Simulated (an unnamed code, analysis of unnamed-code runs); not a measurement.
# AlN (P6_3mc):B_Al, thermodynamic levels from a 72-atom cell, part 2 of 2

Wanted: the transition levels of a substitutional impurity in AlN (P6_3mc), from a cell of 72 host atoms with 1 Al taken out and 1 B put in.

unnamed code; place-levels on PBE runs: charge-transition levels and formation energies with image-charge correction and potential alignment at the atomic sites; PAW set soft_1.

So far: The starting structure; What was run first.

## 3. Placing the levels, PBE

A charged cell interacts with its images and the background, and its potential has another zero than the host's. place-levels removes the first by a point-charge model, screened by the static dielectric constant since the ions have relaxed around the charge, and the second by comparing potentials at atoms far from the defect.

The host is a run of the defect-free crystal in the same cutoffs, grids and k-points, so that basis and sampling errors cancel in part in the differences. Its band edges come from a run of the primitive cell that searches the zone for them. The host is run in a cell of 36 atoms on a matching mesh. Chemical potentials are energies per atom of Al (fcc) and B (alpha-rhombohedral (B12)), run with the same functional and cutoff.

The input, levels.point.yaml:

```yaml
host:
  run: host.point.run
  levels_from: { run: edges.point.run }
states: [q0.point.run, qp1_M1.point.run]
geometry_from:
  q0.point.run: q0.relax_smeared.run
  qp1_M1.point.run: qp1_M1.relax_smeared.run
  host.point.run: host.relax.run
chemical_potentials:
  Al:
    energy: -537.508808
    dataset: <sha256 of the dataset>
  B:
    energy: -155.916057
    dataset: <sha256 of the dataset>
epsilon: [4.49, 4.49, 4.72]
static_epsilon: [8.15, 8.15, 9.65]
vertical:
  - { from: qp1_M1.point.run, to: qp1_M1.point_neutral.run }
```

Run with:

```bash
$ dft place-levels levels.point.yaml -- --threads 4 --pin off --max-ram 7536MiB
```

The program printed:

```text
[... repeated set-up lines and file paths are left out, and long positions are rounded to six places ...]
(+1/0) 0.031 eV beneath the valence edge (-0.329 eV without the band-filling correction), in the valence band
formation energy of charge +1: +2.358 eV with the Fermi level at the valence edge
formation energy of charge 0: +2.327 eV with the Fermi level at the valence edge
vertical +1 to 0: no energy, since no alignment is typed
  the change from vertical[0].from (qp1_M1.point.run) to vertical[0].to (qp1_M1.point_neutral.run): by its potential at epsilon [4.49, 4.49, 4.72] it stands at 0.496 0.504 0.527, with an rms radius of about 5.6 Å (2.9 2.9 3.9 Å across the planes of the cell's [...]
  edges by pbe of host.levels_from (edges.point.run), its mesh sampled to repeats of 30.10 Å (the valence edge +0.198 eV and the conduction edge -0.666 eV from those of the host's own run), gap 4.021 eV; the host is sampled to repeats of 18.78 Å
  the defect's cells are sampled to repeats of 18.78 Å, like sampling
  charge +1: -32896.0582 eV with its correction of +0.060 eV, at epsilon [8.15, 8.15, 9.65], aligned at sites: -0.2010 eV, mean over 33 atomic sites at or beyond 4.69 Å from the host's site at [0.4444, 0.5556, 0.4993] by the defect at [0.4444, 0.5556, [...]
  states[1] (qp1_M1.point.run): levels filled in part (TS 0.001 eV): its energy is of no whole electron's
  charge 0: +0.000 eV for its dipole among its images, +0.000 omitted
  of states[1] (qp1_M1.point.run): it parts from the run at its places by a charge that spreads by about 3.9 Å along one vector (1.7 Å or more is wide), by its potential at epsilon [4.49, 4.49, 4.72], taken for that of held ions (one typed too small widens [...]
  of states[0] (q0.point.run): its displacements don't fall off away from the defect: farther atoms stand 0.012 Å off the host's places. [...]
  vertical[0].from (qp1_M1.point.run): levels filled in part (TS 0.001 eV): its energy is of no whole electron's
  of vertical[0].from (qp1_M1.point.run): its displacements don't fall off away from the defect: farther atoms stand 0.011 Å off the host's places. [...]
  of vertical[0].to (qp1_M1.point_neutral.run): its displacements don't fall off away from the defect: farther atoms stand 0.011 Å off the host's places. [...]
```

The job ended after 0.23 s (4 threads of Arm Neoverse V2, shared host).

Levels between the charges placed, in eV above the valence top:

```tsv
	gap (eV)	(+1/0)
PBE	4.02	-0.03
```

Corrections by state:

```tsv
charge	moment (μB)	image terms and alignment (eV)	band filling (eV)	ε used	over the lowest of its charge, as the program ranks them, band filling apart (eV)
+1	1.0	0.060	-0.297	principal values (8.15, 8.15, 9.65)	0.000
0	0.0	0.000	-	-	0.000
```

The charged structures listed were also run neutral, and place-levels reads from each pair, by the potential or the spins, how wide the charge is by which they differ; that can be the carrier of either run.

```tsv
charge	rms radius (Å)	spread where it is widest against the cell (Å)	wide from (Å)	reading
+1	5.6	3.86	1.74	wide
```

The neutral runs of these pairs need not share the spin of the lowest neutral state, and very wide values only mean spread over the cell.

From the program's caveats on the states, each cut to its opening words:

- charge +1 (1 μB): it parts from the run at its places by a charge that spreads by about 3.9 Å along one vector (1.7 Å or more is wide), by its potential at epsilon [4.49, 4.49, [...]
- charge +1 (1 μB): a band-filling correction moves a carrier to the host's band edge, which changes its energy by -0.297 eV
- charge +1 (1 μB): its sublattices stand up to 0.0071 Å off the host's, which by the two runs' forces adds about +0.02 eV to its energy against the host's, and moves the band [...]
- charge +1 (1 μB): its displacements don't fall off away from the defect: farther atoms stand 0.011 Å off the host's places
- charge +1 (1 μB): its moments are held at its close (magnetization.spin_locking), by a field of 0.004 eV a Bohr magneton, and its energy and levels are of the state that this [...]
- charge 0: its displacements don't fall off away from the defect: farther atoms stand 0.012 Å off the host's places

The host's formation energy from the elements is -1.367 eV per atom; it sets how far the chemical potentials can move.

Formation energies (eV), Al-rich (Δμ(Al) = 0.00 eV, Δμ(N) = -2.73 eV, Δμ(B) = 0.00 eV):

```tsv
charge	Fermi level at the valence top	at the conduction bottom
+1	2.36	6.38
0	2.33	2.33
```

Formation energies (eV), N-rich (Δμ(N) = 0.00 eV, Δμ(Al) = -2.73 eV, Δμ(B) = 0.00 eV):

```tsv
charge	Fermi level at the valence top	at the conduction bottom
+1	-0.38	3.64
0	-0.41	-0.41
```

## 4. The same at the relaxations' own k-points

The relaxations' own energies give the levels at their sampling, for comparison.

The input, levels.relax_mesh.yaml:

```yaml
host:
  run: host.relax.run
  levels_from: { run: edges.relax.run }
states: [q0.relax_smeared.run, qp1_M1.relax_smeared.run]
chemical_potentials:
  Al:
    energy: -537.508808
    dataset: <sha256 of the dataset>
  B:
    energy: -155.916057
    dataset: <sha256 of the dataset>
```

Run with:

```bash
$ dft place-levels levels.relax_mesh.yaml -- --threads 4 --pin off --max-ram 7536MiB
```

The program printed:

```text
[...]
formation energy of charge +1: +2.378 eV with the Fermi level at the valence edge
formation energy of charge 0: +2.364 eV with the Fermi level at the valence edge
  edges by pbe of host.levels_from (edges.relax.run), its mesh sampled to repeats of 30.10 Å (the valence edge -0.055 eV and the conduction edge -0.037 eV from those of the host's own run), gap 4.021 eV; the host is sampled to repeats of 9.39 Å
[... the lines on each state left out ...]
```

It took 0.1 s on 4 threads.

Levels between neighbouring charges, in eV above the valence top:

```tsv
	gap (eV)	(+1/0)
the zone centre alone	4.02	-0.01
a 2×2×2 shifted mesh	4.02	-0.03
```

Going from the zone centre alone to a 2×2×2 shifted mesh moves formation energies against the elements by up to 0.04 eV; band-filling terms, which differ between samplings, are in these energies.

## 5. Results

* gap of the host: 4.02 eV (PBE)
* level (plus 1/0): 0.03 eV below the valence top (-0.33 eV above the valence top without the band-filling term)
* lowest of the charges placed, just above the valence top (0.02 eV): 0
* lowest of the charges placed, just below the conduction bottom (0.02 eV): 0
* lowest formation energy at mid-gap of the charges run, Al-rich: 2.33 eV
* lowest formation energy at mid-gap of the charges run, N-rich: -0.41 eV

What this shows: Of the charges placed (0 and +1), 0 is the lowest from 0.02 eV above the valence top to 0.02 eV below the conduction bottom, a gap of 4.02 eV. Charges below 0 were not placed, so these runs say nothing of levels that involve them. States placed: +1 at 1 μB; 0 at 0 μB. Other spin states or structures, where not listed, weren't placed. The program finds carriers beyond a band edge of the host and adds a band-filling term at charge +1 (-0.30 eV); steps to such a charge show no bound level, and a defect level inside a band would be read the same way. B is taken at its element; compounds, which aren't counted here, bound the chemical potentials and would shift these formation energies. The lowest formation energy (N-rich) is negative across the gap, so the defect would form by itself: these chemical potentials lie beyond what competing compounds allow, or the host is unstable against it. Going from the zone centre alone to a 2×2×2 shifted mesh moves formation energies against the elements by up to 0.04 eV; band-filling terms, which differ between samplings, are in these energies. Limits: PBE makes the gap too small and tends to spread out bound carriers; where a gas molecule sets a chemical potential or the host's formation energy, its binding is uncorrected; force components of up to 0.16 eV/Å remain in a run at the final settings.

[Logs are printed without paths, hosts, clocks, repeated set-up lines and the standing remarks that a program may print on its own settings, such as how far it seeks lower states.]

[Hosts, paths, dates, database ids (printed as entryN), source tags and the programs' standing remarks are cut or masked in the printed files.]

[Where a table of states has a column of steps, it counts the stored structures, which are thinned; the runs took as many ionic steps or more.]

[A defect's name tells the site on which it was built; relaxed atoms can leave that site.]

[For some hosts the program warned that the k-mesh of the response run may be too coarse for force constants and the static dielectric constant; such warnings are not shown here.]
